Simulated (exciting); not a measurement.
# O K-edge absorption of Cu2O (Cuprite), all-electron BSE, part 2 of 3

Aim: the O K absorption edge of Cu2O (Cuprite) with the electron–hole interaction treated explicitly, and what each term of the kernel does.

exciting sodium; X-ray absorption, core-level Bethe-Salpeter equation, exchange and statically screened direct term, Tamm-Dancoff, all-electron LAPW+lo LDA.

So far. Step 3 (A richer basis for the empty states): Against the first ground state the total energy moves by -15 meV an atom and the gap by 0.00 eV.

The database entry behind the starting cell differs from later determinations by our own check (0.1 to 0.3 % short, probably kX units), so it need not match the best structure at ambient conditions.

## Step 4: Screening, kernels and BSE for O atom 5

The absorber has 4 Cu at 1.84 Å (tetrahedral, site symmetry -43m).

input.xml reads:

```
<input>
  <title>Cu2O</title>
  <structure speciespath="." autormt="false" epslat="1.0e-5">
    <crystal>
      <basevect>8.0502332894 0.0000000000 0.0000000000</basevect>
      <basevect>0.0000000000 8.0502332894 0.0000000000</basevect>
      <basevect>0.0000000000 0.0000000000 8.0502332894</basevect>
    </crystal>
    <species speciesfile="Cu.xml" rmt="1.960">
      <atom coord="0.7500000000 0.2500000000 0.7500000000"/>
      <atom coord="0.7500000000 0.7500000000 0.2500000000"/>
      <atom coord="0.2500000000 0.7500000000 0.7500000000"/>
      <atom coord="0.2500000000 0.2500000000 0.2500000000"/>
    </species>
    <species speciesfile="O.xml" rmt="1.421">
      <atom coord="0.5000000000 0.5000000000 0.5000000000"/>
      <atom coord="0.0000000000 0.0000000000 0.0000000000"/>
    </species>
  </structure>
  <groundstate do="skip" xctype="LDA_PW" ngridk="4 4 4" rgkmax="7" gmaxvr="14" nempty="8" swidth="0.001" maxscl="100" epsengy="1e-5"/>
  <xs xstype="BSE" ngridk="4 4 4" ngridq="4 4 4" vkloff="0.097 0.273 0.493" rgkmax="7" nempty="32" gqmax="3" lmaxapwwf="5" lmaxemat="2" broad="0.01654" tevout="true">
    <energywindow intv="18.077 19.694" points="439"/>
    <screening screentype="full" nempty="54"/>
    <BSE xas="true" xasspecies="2" xasatom="1" xasedge="K" bsetype="singlet" nstlxas="1 28"/>
    <qpointset>
      <qpoint>0 0 0</qpoint>
    </qpointset>
    <plan>
      <doonly task="xsgeneigvec"/>
      <doonly task="writepmatxs"/>
      <doonly task="scrgeneigvec"/>
      <doonly task="scrwritepmat"/>
      <doonly task="screen"/>
      <doonly task="scrcoulint"/>
      <doonly task="exccoulint"/>
    </plan>
  </xs>
</input>
```

input.xml for the last start (plan only) reads:

```
  <plan>
    <doonly task="bse"/>
  </plan>
```

On the command line:

```console
OMP_NUM_THREADS=1 mpirun -n 4 exciting
OMP_NUM_THREADS=4 exciting
```

Numbers of over 12 decimals in the logs are rounded to 6 here.

Log:

```text
| EXCITING SODIUM started for task xsgeneigvec ( 301)                          =
One-shot GS runs for BSE calculations
One-shot GS runs for k+qmt/2 grids
Info(xsgeneigvec): Generating eigenvectors for Q-point      1
Info(xsgeneigvec): Generation of eigenvectors finished
| EXCITING SODIUM started for task writepmatxs ( 320)                          =
Info(writepmatxs): Momentum matrix elements finished
| EXCITING SODIUM started for task scrgeneigvec ( 401)                         =
One-shot GS runs for BSE calculations
One-shot GS runs for k+qmt/2 grids
Info(xsgeneigvec): Generating eigenvectors for Q-point      1
Using screening GS parameters.
Info(xsgeneigvec): Generation of eigenvectors finished
| EXCITING SODIUM started for task scrwritepmat ( 420)                         =
Info(writepmatxs): Momentum matrix elements finished
Info(scrwritepmat): Momentum matrix elements for screening finished
| EXCITING SODIUM started for task screen ( 430)                               =
Info(screenlauncher): Calculating screening for unshifted q-grid.
Info(screenlauncher): Number of q points:      10
Info(screenlauncher): lowest (partially)  unoccupied state:     41
Info(screenlauncher): highest (partially) occupied state  :     40
Info(screenlauncher): number of occupied states considered:   40
Info(screenlauncher): number of unoccupied states considered:   55
Info(screenlauncher): Starting loop over q-points
Info(screenlauncher): Screening for unshifted q-grid finished
Info(screenlauncher): Screening finished
| EXCITING SODIUM started for task scrcoulint ( 440)                           =
Info(scrcoulintlauncher): Setting up screened Coulomb interaction matrix W.
Info(scrcoulintlauncher): Using momentum transfer vectors from list :   1 to  1
Info(scrcoulintlauncher): Calculating screened Coulomb interaction matrix W
Info(scrcoulintlauncher): Momentum transfer list index: iqmt=  1
Info(scrcoulintlauncher): Momentum transfer: vqmtl=   0.000   0.000   0.000
Info(scrcoulintlauncher): Calculating RR block of W
Info(scrcoulint): Inspecting occupations...
Info(setranges_modxs): Number of non-reduced k-points:       64
Info(setranges_modxs): Number of states considered:       73
Info(setranges_modxs): Number of (partially) occupied states:        2
Info(setranges_modxs): Highest (partially) occupied states:       40
Info(setranges_modxs): Number of (partially) unoccupied states:       33
Info(setranges_modxs): Lowest (partially) unoccupied states:       41
Info(scrcoulint): Selecting transitions...
Info(select_transitions): Inspecting transitions in the  band interval:
  lowest occupied state:   1
  highest occupied state:   2
  lowest unoccupied state:  41
  highest unoccupied state:  68
  Opening gap with a scissor of:      0.000/H      0.000/eV
Info(select_transitions): Number of participating transitions:    3584
Info(scrcoulint): Size of file SCCLI will be about     0.097198 GB
Info(scrcoulint): Using q-grid
Info(scrcoulint): Number of reduced q-points:     10
Info(scrcoulint): Number of non-reduced q-points:     64
Info(scrcoulint): Calculating W(G1,G2,qr) fourier coefficients
Info(scrcoulint): Calculating W matrix elements
Info(scrcoulintlauncher): Screened coulomb interaction finished for iqmt=   1
| EXCITING SODIUM started for task exccoulint ( 441)                           =
Info(exccoulintlauncher): Setting up exchange interaction matrix V.
Info(exccoulintlauncher): Using momentum transfer vectors from list :   1 to  1
Info(exccoulintlauncher):Calculating exchange interaction matrix V
Info(exccoulintlauncher): Momentum transfer list index: iqmt=  1
Info(exccoulintlauncher): Momentum transfer: vqmtl=   0.000   0.000   0.000
Info(exccoulintlauncher): Calculating RR block of V
Info(exccoulint): Inspecting occupations...
Info(setranges_modxs): Number of non-reduced k-points:       64
Info(setranges_modxs): Number of states considered:       73
Info(setranges_modxs): Number of (partially) occupied states:        2
Info(setranges_modxs): Highest (partially) occupied states:       40
Info(setranges_modxs): Number of (partially) unoccupied states:       33
Info(setranges_modxs): Lowest (partially) unoccupied states:       41
Info(exccoulint): Selecting transitions...
Info(select_transitions): Inspecting transitions in the  band interval:
  lowest occupied state:   1
  highest occupied state:   2
  lowest unoccupied state:  41
  highest unoccupied state:  68
  Opening gap with a scissor of:      0.000/H      0.000/eV
Info(select_transitions): Number of participating transitions:    3584
Info(exccoulint): Size of file EXCLI will be about     0.097198 GB
Info(exccoulint): Generating plane wave matrix elements for momentum transfer iqmt=   1
  Timing (in seconds)	   :     426.019
Info(exccoulint): Generating V matrix elements
Info(exccoulint): Zeroing Coulomb potential at G+qmt index:  1
Info(exccoulintlauncher): Exchange interaction finished for iqmt=   1
| EXCITING SODIUM started for task bse ( 445)                                  =
Info(bselauncher): Init time:    0.624115
Info(bselauncher): Setting up and diagonalizing BSE Hamiltonian.
Info(bselauncher): Using momentum transfer vectors from list :   1 to  1
Info(bselauncher): Distributing qmt-points over   1 processes.
Info(bselauncher): BSE type: singlet
Info(bselauncher): Momentum transfer list index: iqmt=  1
Info(bselauncher): Momentum transfer: vqmtl=   0.000   0.000   0.000
Info(bse): Inspecting occupations...
Info(setranges_modxs): Number of non-reduced k-points:       64
Info(setranges_modxs): Number of states considered:       73
Info(setranges_modxs): Number of (partially) occupied states:        2
Info(setranges_modxs): Highest (partially) occupied states:       40
Info(setranges_modxs): Number of (partially) unoccupied states:       33
Info(setranges_modxs): Lowest (partially) unoccupied states:       41
Info(select_transitions): Inspecting transitions in the  band interval:
  lowest occupied state:   1
  highest occupied state:   2
  lowest unoccupied state:  41
  highest unoccupied state:  68
  Opening gap with a scissor of:      0.000/H      0.000/eV
Info(select_transitions): Number of participating transitions:    3584
Info(bse): Selecting transitions...
Info(bse):bsegap (eV):   504.084351
Info(bse): Assembling BSE matrix
  RR/RA blocks of global BSE-Hamiltonian:
  Size of the Hamiltonian:    3584
  Number of k-points:      64
  Distributing matrix to   1 processes
  Local matrix shape   3584 x  3584
Info(bse): max local RAM needed for BSE matrices ~     0.191406 GB
Info(setup_bse_block): Setting up RR part of hamiltonian
Info(setup_bse_block): Singlet spin state
Info(bse): Diagonalizing RR Hamiltonian (TDA)
Info(bse): Invoking Lapack routine ZHEEVR
      3584 eigen solutions found in the interval:
         i1=       1 i2=    3584
Info(bse): Writing excition energies and oscillator strengths to text file.
Info(makespectrum_dist): Making spectrum using formula for coupling with time reversed AR basis.
Info(makespectrum_dist): Using formalism for vanishing momentum transfer.
Info(writederived): Writing quantities derived from the macroscopic dielectric function.
Info(bselauncher): Spectrum finished for iqmt=  1
Info(bselauncher): All done for BSE type singlet
```

It took 24 min on 4 MPI ranks of Arm Neoverse V1, shared host.

Wall time by task: xsgeneigvec 44 s, writepmatxs 9.7 s, scrgeneigvec 42 s, scrwritepmat 8.1 s, screen 6.5 min, scrcoulint 7.9 min, exccoulint 7.2 min, bse 31 s.

The O K spectrum of O atom 5 (energy from the Kohn–Sham onset, core level to the lowest empty state found on the meshes used, 503.91 eV; the ground-state mesh sets it, and the shifted mesh has its lowest transition 0.18 eV above it; Im ε scaled to the maximum of the singlet run; cut below the end of the band set):

```csv
E (eV),Im ε
-3.5,0.02
-3.0,0.03
-2.5,0.03
-2.0,0.04
-1.5,0.06
-1.0,0.10
-0.5,0.18
0.0,0.42
0.5,0.86
1.0,0.96
1.5,0.75
2.0,0.53
2.5,0.40
3.0,0.31
3.5,0.26
4.0,0.25
4.5,0.20
5.0,0.19
5.5,0.19
6.0,0.20
6.5,0.23
7.0,0.22
7.5,0.20
8.0,0.18
8.5,0.17
9.0,0.18
9.5,0.22
10.0,0.28
10.5,0.31
11.0,0.35
11.5,0.37
12.0,0.32
12.5,0.28
13.0,0.24
13.5,0.21
14.0,0.20
14.5,0.19
15.0,0.18
15.5,0.16
16.0,0.14
16.5,0.12
17.0,0.11
17.5,0.11
18.0,0.12
18.5,0.12
19.0,0.11
19.5,0.12
```

Maxima (height): 0.8 eV (1.00), 6.7 eV (0.23) and 11.3 eV (0.38).

The Hamiltonian has 3584 rows. The lowest groups of eigenvalues and the brightest ones, on the scale above (the program counts from the shifted mesh's onset, 0.18 eV higher). Core spinors bring spin-forbidden partners, so dark means forbidden by spin or by symmetry, and the shifted mesh splits states that symmetry would keep together:

| energy (eV) | states within 10 meV | relative strength |
| --- | --- | --- |
| -0.182 | 2 | 0.0045 |
| -0.043 | 2 | 0.12 |
| 0.091 | 2 | 0.20 |
| 0.193 | 2 | 0.12 |
| 0.249 | 2 | 0.43 |
| 0.361 | 2 | 0.16 |
| 0.393 | 1 | 0.74 |
| 0.481 | 2 | 0.44 |
| 0.559 | 2 | 0.53 |
| 0.674 | 1 | 0.80 |
| 0.762 | 2 | 0.61 |
| 0.871 | 4 | 0.55 |
| 0.906 | 1 | 1.00 |

## Step 5: Independent particles

Changes to input.xml since step 4:

```diff
@@ -23,3 +23,3 @@
     <screening screentype="full" nempty="54"/>
-    <BSE xas="true" xasspecies="2" xasatom="1" xasedge="K" bsetype="singlet" nstlxas="1 28"/>
+    <BSE xas="true" xasspecies="2" xasatom="1" xasedge="K" bsetype="IP" nstlxas="1 28"/>
     <qpointset>
@@ -28,9 +28,3 @@
     <plan>
-      <doonly task="xsgeneigvec"/>
-      <doonly task="writepmatxs"/>
-      <doonly task="scrgeneigvec"/>
-      <doonly task="scrwritepmat"/>
-      <doonly task="screen"/>
-      <doonly task="scrcoulint"/>
-      <doonly task="exccoulint"/>
+      <doonly task="bse"/>
     </plan>
```

On the command line:

```console
OMP_NUM_THREADS=4 exciting
```

Log:

```text
| EXCITING SODIUM started for task bse ( 445)                                  =
Info(bselauncher): Init time:    0.625824
Info(bselauncher): Setting up and diagonalizing BSE Hamiltonian.
Info(bselauncher): Using momentum transfer vectors from list :   1 to  1
Info(bselauncher): Distributing qmt-points over   1 processes.
Info(bselauncher): BSE type: IP
Info(bselauncher): Momentum transfer list index: iqmt=  1
Info(bselauncher): Momentum transfer: vqmtl=   0.000   0.000   0.000
Info(bse): Inspecting occupations...
Info(setranges_modxs): Number of non-reduced k-points:       64
[...]
highest unoccupied state:  68
  Opening gap with a scissor of:      0.000/H      0.000/eV
Info(select_transitions): Number of participating transitions:    3584
Info(bse): Selecting transitions...
Info(bse):bsegap (eV):   504.084351
Info(bse): IP requested, nothing much to do
Info(bse): Writing excition energies and oscillator strengths to text file.
Info(makespectrum_dist): Making spectrum using formula for coupling with time reversed AR basis.
Info(makespectrum_dist): Using formalism for vanishing momentum transfer.
Info(writederived): Writing quantities derived from the macroscopic dielectric function.
Info(bselauncher): Spectrum finished for iqmt=  1
Info(bselauncher): All done for BSE type IP
```

Wall time 1.5 s (4 threads).

Maxima (height): 2.3 eV (0.59), 7.2 eV (0.24), 12.1 eV (0.39) and 18.5 eV (0.18). Against the singlet run the r.m.s. difference is 59 %. Moving the earlier curve by +1.4 eV leaves 28 %. The highest maximum lies at 2.3 eV (0.59), against 0.8 eV (1.00).

## Step 6: Exchange alone

Changes to input.xml since step 5:

```diff
@@ -23,3 +23,3 @@
     <screening screentype="full" nempty="54"/>
-    <BSE xas="true" xasspecies="2" xasatom="1" xasedge="K" bsetype="IP" nstlxas="1 28"/>
+    <BSE xas="true" xasspecies="2" xasatom="1" xasedge="K" bsetype="RPA" nstlxas="1 28"/>
     <qpointset>
```

On the command line:

```console
OMP_NUM_THREADS=4 exciting
```

Log:

```text
| EXCITING SODIUM started for task bse ( 445)                                  =
Info(bselauncher): Init time:    0.630271
Info(bselauncher): Setting up and diagonalizing BSE Hamiltonian.
Info(bselauncher): Using momentum transfer vectors from list :   1 to  1
Info(bselauncher): Distributing qmt-points over   1 processes.
Info(bselauncher): BSE type: RPA
Info(bselauncher): Momentum transfer list index: iqmt=  1
Info(bselauncher): Momentum transfer: vqmtl=   0.000   0.000   0.000
Info(bse): Inspecting occupations...
Info(setranges_modxs): Number of non-reduced k-points:       64
[...]
Info(setup_bse_block): Setting up RR part of hamiltonian
Info(setup_bse_block): Using RPA approximation
Info(bse): Diagonalizing RR Hamiltonian (TDA)
Info(bse): Invoking Lapack routine ZHEEVR
      3584 eigen solutions found in the interval:
         i1=       1 i2=    3584
Info(bse): Writing excition energies and oscillator strengths to text file.
Info(makespectrum_dist): Making spectrum using formula for coupling with time reversed AR basis.
Info(makespectrum_dist): Using formalism for vanishing momentum transfer.
Info(writederived): Writing quantities derived from the macroscopic dielectric function.
Info(bselauncher): Spectrum finished for iqmt=  1
Info(bselauncher): All done for BSE type RPA
```

The job ended after 26 s (4 threads).

Maxima (height): 2.4 eV (0.57), 7.2 eV (0.24), 12.1 eV (0.39) and 18.5 eV (0.18). The spectrum differs from the independent-particle run by 3 % r.m.s.

## Step 7: A changed run

In this try the input is made faulty on purpose, to show what that does.

Changes to input.xml since step 6:

```diff
@@ -20,6 +20,6 @@
   <groundstate do="skip" xctype="LDA_PW" ngridk="4 4 4" rgkmax="7" gmaxvr="14" nempty="8" swidth="0.001" maxscl="100" epsengy="1e-5"/>
-  <xs xstype="BSE" ngridk="4 4 4" ngridq="4 4 4" vkloff="0.097 0.273 0.493" rgkmax="7" nempty="32" gqmax="3" lmaxapwwf="5" lmaxemat="2" broad="0.01654" tevout="true">
+  <xs xstype="BSE" ngridk="4 4 4" ngridq="4 4 4" vkloff="0.097 0.273 0.493" rgkmax="7" nempty="7" gqmax="3" lmaxapwwf="5" lmaxemat="2" broad="0.01654" tevout="true">
     <energywindow intv="18.077 19.694" points="439"/>
     <screening screentype="full" nempty="54"/>
-    <BSE xas="true" xasspecies="2" xasatom="1" xasedge="K" bsetype="RPA" nstlxas="1 28"/>
+    <BSE xas="true" xasspecies="2" xasatom="1" xasedge="K" bsetype="singlet" nstlxas="1 3"/>
     <qpointset>
@@ -28,3 +28,5 @@
     <plan>
-      <doonly task="bse"/>
+      <doonly task="writepmatxs"/>
+      <doonly task="scrcoulint"/>
+      <doonly task="exccoulint"/>
     </plan>
```

input.xml for the last start (plan only) reads:

```
  <plan>
    <doonly task="bse"/>
  </plan>
```

On the command line:

```console
OMP_NUM_THREADS=1 mpirun -n 4 exciting
OMP_NUM_THREADS=4 exciting
```

Log:

```text
| EXCITING SODIUM started for task writepmatxs ( 320)                          =
Info(writepmatxs): Momentum matrix elements finished
| EXCITING SODIUM started for task scrcoulint ( 440)                           =
Info(scrcoulintlauncher): Setting up screened Coulomb interaction matrix W.
Info(scrcoulintlauncher): Using momentum transfer vectors from list :   1 to  1
Info(scrcoulintlauncher): Calculating screened Coulomb interaction matrix W
Info(scrcoulintlauncher): Momentum transfer list index: iqmt=  1
[...]
Info(setup_bse_block): Setting up RR part of hamiltonian
Info(setup_bse_block): Singlet spin state
Info(bse): Diagonalizing RR Hamiltonian (TDA)
Info(bse): Invoking Lapack routine ZHEEVR
       384 eigen solutions found in the interval:
         i1=       1 i2=     384
Info(bse): Writing excition energies and oscillator strengths to text file.
Info(makespectrum_dist): Making spectrum using formula for coupling with time reversed AR basis.
Info(makespectrum_dist): Using formalism for vanishing momentum transfer.
Info(writederived): Writing quantities derived from the macroscopic dielectric function.
Info(bselauncher): Spectrum finished for iqmt=  1
Info(bselauncher): All done for BSE type singlet
```

It took 3.1 min on 4 MPI ranks.

Wall time by task: writepmatxs 8.8 s, scrcoulint 2.1 min, exccoulint 50 s, bse 0.82 s.

(Part 2 of 3 ends here.)

[Banner, clock and machine lines of the logs are left out without a mark of their own.]

[Logs are printed without paths, hosts, clocks, repeated set-up lines and the standing remarks that a program may print on its own settings, such as how far it seeks lower states.]

[Hosts, paths, dates, database ids (printed as entryN), source tags and the programs' standing remarks are cut or masked in the printed files.]
